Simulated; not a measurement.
## FeS2 (Pa-3): G0W0 under other settings

Aim: change settings of a G0W0 run on FeS2 (Pa-3) and see what moves.

Calculated with an electronic-structure code; G0W0 on PBE, plane waves, PAW.

In doubt: one-shot GW on d or f shells is unsure, so the values of those runs are not to be relied on.

**1. The structure**

The structure is cubic, space group Pa-3 (No. 205). The conventional cell has a = 5.418 Å, b = 5.418 Å, c = 5.418 Å, α = 90.00°, β = 90.00°, γ = 90.00°. Fe has 6 S at 2.26 Å nearest. Nearest to S lie 1 S at 2.16 Å and 3 Fe at 2.26 Å. Farther neighbours and most contacts between anions are not listed.

The cell and positions come from the Crystallography Open Database and are kept as given unless a step says otherwise. The default PAW set here is soft_2. Its files were made with PBE.

**2. The base run: 2×2×2 mesh, 405 empty bands, screening to 108 eV**

G0W0 replaces the xc potential by the self-energy, built once from these orbitals. Only a window of levels is corrected, while the sums run over the empty bands that the input names.

The input, input.yaml:

```yaml
crystal:
  lattice:
    - [5.4178, 0.0, 0.0]
    - [0.0, 5.4178, 0.0]
    - [0.0, 0.0, 5.4178]
  atoms:
    - { symbol: Fe, position: [0.0, 0.0, 0.0] }
    - { symbol: Fe, position: [0.5, 0.0, 0.5] }
    - { symbol: Fe, position: [0.5, 0.5, 0.0] }
    - { symbol: Fe, position: [0.0, 0.5, 0.5] }
    - { symbol: S, position: [0.38482, 0.38482, 0.38482] }
    - { symbol: S, position: [0.11518, 0.61518, 0.88482] }
    - { symbol: S, position: [0.88482, 0.11518, 0.61518] }
    - { symbol: S, position: [0.61518, 0.88482, 0.11518] }
    - { symbol: S, position: [0.61518, 0.61518, 0.61518] }
    - { symbol: S, position: [0.88482, 0.38482, 0.11518] }
    - { symbol: S, position: [0.11518, 0.88482, 0.38482] }
    - { symbol: S, position: [0.38482, 0.11518, 0.88482] }
kpoints:
  mp_grid: { grid: [2, 2, 2] }
hamiltonian:
  xc: pbe
scf:
  occupations: { method: fixed }
gw:
  n_empty_bands: 405
  ecut_chi: 108
  qp_bands: [v4, c4]
  qp_kpoints: band_edges
  screening: { model: contour_deformation }
```

Command:

```bash
dft run input.yaml --threads 3 --pin off --max-ram 92160MiB --backend cuda --events-out ev --progress --plain --runs-dir out --devices 1 --max-vram 13GiB
```

Numbers of over 12 decimals in the logs are rounded to 6 here.

What it wrote:

```text
GPUs: using 1 of 1 available (devices: 1).
Engine: dft, x86_64-unknown-linux-gnu
Pseudopotentials: kind: paw
Pseudopotential: Fe, paw, valence charge 16, recommended cutoff 420 eV (normal), Fe.paw
Pseudopotential: S, paw, valence charge 6, recommended cutoff 420 eV (normal), S.paw
Functional definition: PBE
  parameter kappa = 0.804
  parameter beta = 0.066725
  exchange = pbe_x(kappa = kappa, mu = beta*pi^2/3)
  correlation = pbe_c(beta = beta)
concurrent solve slots: 2 of 3 are kept, ahead of what memory takes: no pass of the eigensolver takes more rounds on 2
device memory: the entry about to start is reckoned to put 2.4 GiB on a device that reports 46.5 GiB free (of which the cap on the GPU budget leaves the run 13.0 GiB)
GPU FFT provider: cuFFT
GPU libraries: cuBLAS 13.8.2, cuFFT 12.4.0, cuSOLVER 12.3.4
Crystal: 12 atoms, lattice volume = 159.026 Å³
Basis set: ecut = 420 eV, 3071 PW (Γ)
Bands: 68, of which v1, the nominal top of the filled ones, is band 56 counted from 1 (55 counted from 0)
Symmetry: 24 space group operations
Space group: Pa-3 (ITA 205), of the structure as read, at distance tolerance 5.4e-5 Å
k-points: 4 of 8
Non-local potential: Fe, projectors of the file, l = 0: 3, l = 1: 2, l = 2: 3, l = 3: 1
Non-local potential: S, projectors of the file, l = 0: 2, l = 1: 2, l = 2: 2
PAW form: soft (Blöchl's): semilocal exchange-correlation on the pseudo side does not see the compensation charge
PAW one-centre angular grid: Fe, 590 points (default); XC on 64 Gauss nodes
PAW one-centre angular grid: S, 110 points (default); XC on 64 Gauss nodes
Initial density: superposition of atomic densities (neutral atoms: chi_scale 0, normalization atom), corrected by the library's trained network
Initial wavefunctions: pseudopotential atomic-orbital guess
GPU buffer pool allocated for 64000 grid points (all kernels)
GPU transforms: local potential and band sums: pruned to the plane-wave sphere, on 40×40×40
Functional: x = pbe(κ = 0.804, μ = 0.219515), c = pbe(β = 0.066725)
SCF iter   1: F=—  HF=-25144.606479 eV  |F-HF|=—  |Δ(HF+E_count)|=         —  Δρ=4.13e-3  dr2=8.64e-3  ethr=1.77e-3  ⟨swp⟩=4.8  Hψ=874  notcnv=0  defer=31
preconditioner: auto → Resta (q_TF=auto, 2.573 Å⁻¹)  ε∞=13.2  [insulator: Δε(μ)=0.626 eV  Ē_g=7.533 eV  n_scr=32 (ndim 8)  ℏωp=26.3 eV  f_vac=0.000  ε∞_Penn≈13.2]
SCF iter   2: F=—  HF=-25144.601632 eV  |F-HF|=—  |Δ(HF+E_count)|=   4.85e-3  Δρ=2.26e-3  dr2=2.95e-3  ethr=7.71e-6  ⟨swp⟩=2.0  Hψ=490  notcnv=0  defer=34
SCF iter   3: F=—  HF=-25144.603149 eV  |F-HF|=—  |Δ(HF+E_count)|=   1.52e-3  Δρ=2.33e-3  dr2=7.91e-3  ethr=2.63e-6  ⟨swp⟩=2.2  Hψ=469  notcnv=0  defer=34  recentre
[...]
NSCF: frozen V_eff on 4 k-points
G₀W₀ screening: q 1/4
[... further progress lines ...]
SCF converged after 7 iterations
Free energy (F): -25144.602343 eV
Harris-Foulkes:  -25144.602343 eV  (|F-HF|=2.34e-8)
Internal energy: -25144.602343 eV  (E = F + TS)
E sigma→0 (E₀):  -25144.602343 eV
Fermi energy:    12.699724 eV
--- Per-component energies (eV) ---
  E_band       = -928.296051
  E_kinetic    = 2290.841678
  E_local      = -11956.505270  (includes V_loc(G=0)·N_el)
  E_nonlocal   = 1083.257666
  E_hartree    = 5098.801005
  E_xc         = -1260.020190
  E_vxc        = -1323.572285  (∫ρ·V_xc dr)
  E_paw        = -10258.180598  (= ΣΔE_a)
  E_vpaw       = -1219.923809  (= ΣTr[D̂ρ^β])
  E_aug_tail   = 0.003463  (compensation charges beyond the density's cutoff)
  E_ewald      = -10142.800096
  E_smearing   = -0.000000  (= −TS)
  E_closure    = 0.000000  (closes the sum)
  Σ components = -25144.602343   (vs F -25144.602343, Δ=0.00e0)
--- Band table (eV) ---
  k-point 0: bands = [... 52 lower, 12.4057, 12.4057, 12.4057, 12.6712, 13.3076, 14.2633, 14.2633, 14.2633, ... 8 higher]
  k-point 1: bands = [... 52 lower, 12.5705, 12.5705, 12.6997, 12.6997, 14.2696, 14.2696, 14.4373, 14.4373, ... 8 higher]
  k-point 2: bands = [... 52 lower, 12.5880, 12.5880, 12.5880, 12.5880, 14.5678, 14.5678, 14.5678, 14.5678, ... 8 higher]
  k-point 3: bands = [... 52 lower, 12.3683, 12.3683, 12.3683, 12.3683, 14.1628, 14.1628, 14.1628, 14.1628, ... 8 higher]
--- G₀W₀: contour deformation, 8 samples at zero and on the imaginary axis and 1 off it, 8 q-points, 405 empty bands' worth ---
  eigenvalues of the whole cell's RPA ε∞ on this k-mesh (on a slab, of 1 + 4πα/V) = 23.0002, 23.0002, 23.0002; static W/v taken at q = 0 is 0.043478
  bands read: the sum over 461 bands ends inside a degenerate multiplet in 4 slots, whose members it reads at an even weight; the widest, k=2: bands 461 to 464 (counted from 1) at 1/4 each
  gw.qp_kpoints: band_edges: 4 of 4 stored k-points solved, in 1 pass; an edge of the gap read off the rows below is read off those points alone
    ik  band        ε_KS         Σx   Σc(E_QP)       V_xc       Z   E_QP_lin       E_QP  E_QP is
     0    53     12.4057   -31.6319     3.6904   -28.6900  0.6572    13.1410    13.1541  root
     0    54     12.4057   -31.6319     3.6904   -28.6900  0.6572    13.1410    13.1541  root
     0    55     12.4057   -31.6319     3.6904   -28.6900  0.6572    13.1410    13.1541  root
     0    56     12.6712   -35.5685     6.4448   -29.8497  0.6355    13.3804    13.3971  root
     0    57     13.3076   -10.0964    -4.0101   -14.2929  0.7601    13.4945    13.4940  root
     0    58     14.2633   -25.2073    -4.0262   -30.1892  0.6683    15.2441    15.2190  root
     0    59     14.2633   -25.2073    -4.0262   -30.1892  0.6683    15.2441    15.2190  root
     0    60     14.2633   -25.2073    -4.0262   -30.1892  0.6683    15.2441    15.2190  root
[...]
3    57     14.1628   -24.1525    -4.8718   -30.0233  0.6714    15.1896    15.1619  root
     3    58     14.1628   -24.1525    -4.8718   -30.0233  0.6714    15.1896    15.1619  root
     3    59     14.1628   -24.1525    -4.8718   -30.0233  0.6714    15.1896    15.1619  root
     3    60     14.1628   -24.1525    -4.8718   -30.0233  0.6714    15.1896    15.1619  root
```

Wall time 15 s (1 × NVIDIA H100 80GB HBM3 (shared by 6 runs) with 3 threads of AMD EPYC 7R13 (Zen 3), shared host); peak memory 1.3 GiB; 10 s of CPU time.

The column dr2 measures how far the density is from self-consistency, as an energy; F and HF (Harris–Foulkes) agree once it is small.

Numbers from this step:

| Property | Result |
| --- | --- |
| bands summed | 461 |
| RPA ε∞ on this mesh (eigenvalues) | 23.00, 23.00, 23.00 |
| plane waves in the screening matrix | 437 |
| q-points in the mesh | 8 |
| G0W0 gap on the mesh | 0.09687 eV |
| k of the valence top | 0, 0, 0 |
| k of the conduction bottom | 0, 0, 0 |
| starting gap on the mesh | 0.6078 eV |
| Z at the valence top | 0.6355 |
| Z at the conduction bottom | 0.7601 |
| least direct G0W0 gap on the computed points | 0.09687 eV |

The gap on the mesh goes from 0.61 eV to 0.10 eV, a correction of −0.51 eV, though a band edge has moved to another state.

**3. Variant: low screening cutoff**

Edit input.yaml of step 2 so:

```diff
@@ -25,4 +25,4 @@
 gw:
-  n_empty_bands: 405
-  ecut_chi: 108
+  n_empty_bands: 474
+  ecut_chi: 25
   qp_bands: [v4, c4]
```

What it wrote:

```text
GPUs: using 1 of 1 available (devices: 1).
[...]
GPU FFT provider: cuFFT
GPU libraries: cuBLAS 13.8.2, cuFFT 12.4.0, cuSOLVER 12.3.4
Crystal: 12 atoms, lattice volume = 159.026 Å³
Basis set: ecut = 420 eV, 3071 PW (Γ)
Bands: 68, of which v1, the nominal top of the filled ones, is band 56 counted from 1 (55 counted from 0)
[... 1 set-up line as in the run before ...]
[...]
k-points: 4 of 8
[...]
GPU buffer pool allocated for 64000 grid points (all kernels)
[...]
SCF iter   1: F=—  HF=-25144.606479 eV  |F-HF|=—  |Δ(HF+E_count)|=         —  Δρ=4.13e-3  dr2=8.64e-3  ethr=1.77e-3  ⟨swp⟩=4.8  Hψ=874  notcnv=0  defer=31
[...]
SCF iter   7: F=-25144.602343 eV  HF=-25144.602343 eV  |F-HF|=2.34e-8  |Δ(HF+E_count)|=   4.87e-8  Δρ=4.82e-6  dr2=2.24e-8  ethr=8.93e-11  ⟨swp⟩=8.0  Hψ=1056  notcnv=0
SCF 1 converged in 7 iterations: F = -25144.602343 eV  dr2 = 2.24e-8
[...]
NSCF: frozen V_eff on 4 k-points
[...]
G₀W₀ screening: q 1/4
[... further progress lines ...]
SCF converged after 7 iterations
Free energy (F): -25144.602343 eV
[...]
Internal energy: -25144.602343 eV  (E = F + TS)
E sigma→0 (E₀):  -25144.602343 eV
Fermi energy:    12.699724 eV
[...]
--- Band table (eV) ---
  k-point 0: bands = [... 52 lower, 12.4057, 12.4057, 12.4057, 12.6712, 13.3076, 14.2633, 14.2633, 14.2633, ... 8 higher]
  k-point 1: bands = [... 52 lower, 12.5705, 12.5705, 12.6997, 12.6997, 14.2696, 14.2696, 14.4373, 14.4373, ... 8 higher]
  k-point 2: bands = [... 52 lower, 12.5880, 12.5880, 12.5880, 12.5880, 14.5678, 14.5678, 14.5678, 14.5678, ... 8 higher]
  k-point 3: bands = [... 52 lower, 12.3683, 12.3683, 12.3683, 12.3683, 14.1628, 14.1628, 14.1628, 14.1628, ... 8 higher]
[...]
0    53     12.4057   -31.6319     3.7046   -28.6900  0.6902    13.1555    13.1684  root
     0    54     12.4057   -31.6319     3.7046   -28.6900  0.6902    13.1555    13.1684  root
     0    55     12.4057   -31.6319     3.7046   -28.6900  0.6902    13.1555    13.1684  root
     0    56     12.6712   -35.5685     5.9573   -29.8497  0.6687    12.9077    12.9096  root
     0    57     13.3076   -10.0964    -3.6459   -14.2929  0.7799    13.8640    13.8582  root
     0    58     14.2633   -25.2073    -3.6777   -30.1892  0.7043    15.6199    15.5675  root
     0    59     14.2633   -25.2073    -3.6777   -30.1892  0.7043    15.6199    15.5675  root
     0    60     14.2633   -25.2073    -3.6777   -30.1892  0.7043    15.6199    15.5675  root
[...]
3    57     14.1628   -24.1525    -4.3126   -30.0233  0.7070    15.8024    15.7211  root
     3    58     14.1628   -24.1525    -4.3126   -30.0233  0.7070    15.8024    15.7211  root
     3    59     14.1628   -24.1525    -4.3126   -30.0233  0.7070    15.8024    15.7211  root
     3    60     14.1628   -24.1525    -4.3126   -30.0233  0.7070    15.8024    15.7211  root
```

It took 7.9 s on 1 × NVIDIA H100 80GB HBM3 (shared by 6 runs) with 3 threads; peak memory 1.2 GiB.

Against the base:

```tsv
setting	base	variant
empty bands	405	474
screening cutoff (eV)	108	25
```

```tsv
quantity	variant	base
starting gap on the mesh	0.608	0.608
G0W0 gap on the mesh	0.690	0.097
least direct G0W0 gap on the computed points	0.690	0.097
Z at the valence top	0.690	0.635
Z at the conduction bottom	0.780	0.760
```

**4. Variant: all filled levels at the zone centre**

Edit input.yaml of step 3 so:

```diff
@@ -25,6 +25,6 @@
 gw:
-  n_empty_bands: 474
-  ecut_chi: 25
-  qp_bands: [v4, c4]
-  qp_kpoints: band_edges
+  n_empty_bands: 361
+  ecut_chi: 100
+  qp_bands: [lowest, c2]
+  qp_kpoints: [[0, 0, 0]]
   screening: { model: contour_deformation }
```

What it wrote:

```text
GPUs: using 1 of 1 available (devices: 1).
[...]
GPU FFT provider: cuFFT
GPU libraries: cuBLAS 13.8.2, cuFFT 12.4.0, cuSOLVER 12.3.4
Crystal: 12 atoms, lattice volume = 159.026 Å³
Basis set: ecut = 420 eV, 3071 PW (Γ)
Bands: 68, of which v1, the nominal top of the filled ones, is band 56 counted from 1 (55 counted from 0)
[... 1 set-up line as in the run before ...]
[...]
k-points: 4 of 8
[...]
GPU buffer pool allocated for 64000 grid points (all kernels)
[...]
SCF iter   1: F=—  HF=-25144.606479 eV  |F-HF|=—  |Δ(HF+E_count)|=         —  Δρ=4.13e-3  dr2=8.64e-3  ethr=1.77e-3  ⟨swp⟩=4.8  Hψ=874  notcnv=0  defer=31
[...]
SCF iter   7: F=-25144.602343 eV  HF=-25144.602343 eV  |F-HF|=2.34e-8  |Δ(HF+E_count)|=   4.87e-8  Δρ=4.82e-6  dr2=2.24e-8  ethr=8.93e-11  ⟨swp⟩=8.0  Hψ=1056  notcnv=0
SCF 1 converged in 7 iterations: F = -25144.602343 eV  dr2 = 2.24e-8
[...]
G₀W₀ screening: q 1/4
[... further progress lines ...]
SCF converged after 7 iterations
Free energy (F): -25144.602343 eV
[...]
Internal energy: -25144.602343 eV  (E = F + TS)
E sigma→0 (E₀):  -25144.602343 eV
Fermi energy:    12.699724 eV
[...]
--- Band table (eV) ---
  k-point 0: bands = [... 52 lower, 12.4057, 12.4057, 12.4057, 12.6712, 13.3076, 14.2633, 14.2633, 14.2633, ... 8 higher]
  k-point 1: bands = [... 52 lower, 12.5705, 12.5705, 12.6997, 12.6997, 14.2696, 14.2696, 14.4373, 14.4373, ... 8 higher]
  k-point 2: bands = [... 52 lower, 12.5880, 12.5880, 12.5880, 12.5880, 14.5678, 14.5678, 14.5678, 14.5678, ... 8 higher]
[...]
0     4    -73.5000   -64.2347    19.7389   -41.2916  0.5382   -76.7558   -76.7042  root ?
     0     5    -39.6846   -55.2470    15.8808   -38.8723  0.5155   -40.1950   -40.1785  root ?
     0     6    -39.6846   -55.2470    15.8808   -38.8723  0.5155   -40.1950   -40.1785  root ?
     0     7    -39.6846   -55.2470    15.8808   -38.8723  0.5155   -40.1950   -40.1785  root ?
     0     8    -39.6827   -55.2637    15.8995   -38.8776  0.5154   -40.1846   -40.1693  root ?
[...]
0    13    -39.4218   -55.4908    16.0058   -38.9544  0.5137   -39.9711   -39.9524  root ?
     0    14    -39.4213   -55.5014    16.0173   -38.9559  0.5137   -39.9678   -39.9495  root ?
     0    15    -39.4213   -55.5014    16.0173   -38.9559  0.5137   -39.9678   -39.9495  root ?
     0    16    -39.4213   -55.5014    16.0173   -38.9559  0.5137   -39.9678   -39.9495  root ?
     0    17     -4.1436   -24.4982     9.0091   -15.6262  0.6116    -4.0067    -4.0065  root
     0    18     -2.0247   -24.8770     8.0600   -16.8211  0.6538    -2.0205    -2.0205  root
     0    19     -2.0247   -24.8770     8.0600   -16.8211  0.6538    -2.0205    -2.0205  root
     0    20     -2.0247   -24.8770     8.0600   -16.8211  0.6538    -2.0205    -2.0205  root
     0    21      0.4175   -23.8772     7.0734   -16.7164  0.6562     0.3298     0.3302  root
     0    22      0.4175   -23.8772     7.0734   -16.7164  0.6562     0.3298     0.3302  root
     0    23      0.4175   -23.8772     7.0734   -16.7164  0.6562     0.3298     0.3302  root
     0    24      1.8495   -24.4690     6.5210   -17.8172  0.6803     1.7182     1.7186  root
[...]
0    55     12.4057   -31.6319     3.7206   -28.6900  0.6583    13.1704    13.1843  root
     0    56     12.6712   -35.5685     6.4652   -29.8497  0.6365    13.4001    13.4176  root
     0    57     13.3076   -10.0964    -3.9779   -14.2929  0.7606    13.5270    13.5263  root
     0    58     14.2633   -25.2073    -3.9862   -30.1892  0.6692    15.2867    15.2591  root
```

Run time: 6.7 s. Hardware: 1 × NVIDIA H100 80GB HBM3 (shared by 6 runs) with 3 threads; peak memory 1.3 GiB.

Absolute levels on the run's own zero. QP, by row, the first 40 of 58 rows:

```tsv
k index	band	KS (eV)	Sigma_x (eV)	Sigma_c (eV)	Vxc (eV)	Z	QP linearised (eV)	QP (eV)	source	doubts
0	1	-73.5	-64.23	19.74	-41.29	0.5378	-76.75	-76.7	root	z_under_floor
0	2	-73.5	-64.23	19.74	-41.29	0.5382	-76.76	-76.7	root	z_under_floor
0	3	-73.5	-64.23	19.74	-41.29	0.5382	-76.76	-76.7	root	z_under_floor
0	4	-73.5	-64.23	19.74	-41.29	0.5382	-76.76	-76.7	root	z_under_floor
0	5	-39.68	-55.25	15.88	-38.87	0.5155	-40.2	-40.18	root	z_under_floor
0	6	-39.68	-55.25	15.88	-38.87	0.5155	-40.2	-40.18	root	z_under_floor
0	7	-39.68	-55.25	15.88	-38.87	0.5155	-40.2	-40.18	root	z_under_floor
0	8	-39.68	-55.26	15.9	-38.88	0.5154	-40.18	-40.17	root	z_under_floor
0	9	-39.68	-55.26	15.9	-38.88	0.5154	-40.18	-40.17	root	z_under_floor
0	10	-39.68	-55.27	15.9	-38.88	0.5155	-40.18	-40.17	root	z_under_floor
0	11	-39.68	-55.27	15.9	-38.88	0.5155	-40.18	-40.17	root	z_under_floor
0	12	-39.68	-55.27	15.9	-38.88	0.5155	-40.18	-40.17	root	z_under_floor
0	13	-39.42	-55.49	16.01	-38.95	0.5137	-39.97	-39.95	root	z_under_floor
0	14	-39.42	-55.5	16.02	-38.96	0.5137	-39.97	-39.95	root	z_under_floor
0	15	-39.42	-55.5	16.02	-38.96	0.5137	-39.97	-39.95	root	z_under_floor
0	16	-39.42	-55.5	16.02	-38.96	0.5137	-39.97	-39.95	root	z_under_floor
0	17	-4.144	-24.5	9.009	-15.63	0.6116	-4.007	-4.006	root	
0	18	-2.025	-24.88	8.06	-16.82	0.6538	-2.021	-2.021	root	
0	19	-2.025	-24.88	8.06	-16.82	0.6538	-2.021	-2.021	root	
0	20	-2.025	-24.88	8.06	-16.82	0.6538	-2.021	-2.021	root	
0	21	0.4175	-23.88	7.073	-16.72	0.6562	0.3298	0.3302	root	
0	22	0.4175	-23.88	7.073	-16.72	0.6562	0.3298	0.3302	root	
0	23	0.4175	-23.88	7.073	-16.72	0.6562	0.3298	0.3302	root	
0	24	1.849	-24.47	6.521	-17.82	0.6803	1.718	1.719	root	
0	25	6.157	-20.69	4.747	-15.91	0.7048	6.123	6.123	root	
0	26	6.157	-20.69	4.747	-15.91	0.7048	6.123	6.123	root	
0	27	6.157	-20.69	4.747	-15.91	0.7048	6.123	6.123	root	
0	28	6.894	-18.99	4.091	-14.64	0.7153	6.635	6.635	root	
0	29	6.894	-18.99	4.091	-14.64	0.7153	6.635	6.635	root	
0	30	6.894	-18.99	4.091	-14.64	0.7153	6.635	6.635	root	
0	31	7.745	-18.84	3.771	-14.8	0.7329	7.471	7.472	root	
0	32	7.745	-18.84	3.771	-14.8	0.7329	7.471	7.472	root	
0	33	7.837	-20.16	4.061	-15.94	0.7078	7.681	7.681	root	
0	34	7.837	-20.16	4.061	-15.94	0.7078	7.681	7.681	root	
0	35	7.837	-20.16	4.061	-15.94	0.7078	7.681	7.681	root	
0	36	7.958	-19.55	3.353	-16.03	0.7175	7.785	7.786	root	
0	37	8.972	-23.12	3.701	-19.6	0.6993	9.149	9.151	root	
0	38	8.972	-23.12	3.701	-19.6	0.6993	9.149	9.151	root	
0	39	8.972	-23.12	3.701	-19.6	0.6993	9.149	9.151	root	
0	40	9.331	-24.6	3.29	-21.66	0.7279	9.683	9.687	root
```

Against the base:

```tsv
setting	base	variant
empty bands	405	361
screening cutoff (eV)	108	100
levels asked	v4 to c4	lowest to c2
points asked	band edges	[[0, 0, 0]]
```

**5. Outcome**

| Property | Result |
| --- | --- |
| base | 0.10 eV, 15 s |
| low screening cutoff | 0.69 eV, 7.9 s |
| all filled levels at the zone centre | direct gap at the listed points 0.11 eV, 6.7 s |

In words: Low screening cutoff: the gap moves by +0.59 eV; such settings are too crude to quote. The variant differs from the base in empty bands and screening cutoff together, so the change can't be laid to one of them. All filled levels at the zone centre: only the listed points were computed; the least direct gap there is 0.11 eV, with empty bands, screening cutoff, levels asked and points asked changed against the base. All runs here use a coarse mesh and modest cutoffs; they test settings and are not final values. The 2×2×2 mesh is coarse for this cell (its supercell is 11 Å along the shortest edge). The RPA ε∞ on it, from the PBE start, is 23.00; such meshes misread the long-range screening, most where the gap is narrow. The runs have no spin polarisation. For a closed low-spin shell that is the natural state; where a d or f shell is open it is a constraint, and the gap is then not the crystal's own. With d states at the gap, one-shot GW leans hard on its start.

[Paths, hosts, dates, memory and timing lines, banners, echoed tables and standing remarks are left out of the program output.]

[Logs are printed without paths, hosts, clocks, repeated set-up lines and the standing remarks that a program may print on its own settings, such as how far it seeks lower states.]

[Runs of the session that timed out or met a known fault of the program may be left out.]

[Cells called generated may have been cut or substituted from an entry of the Crystallography Open Database or the Materials Project.]

[Hosts, paths, dates, database ids (printed as entryN), source tags and the programs' standing remarks are cut or masked in the printed files.]
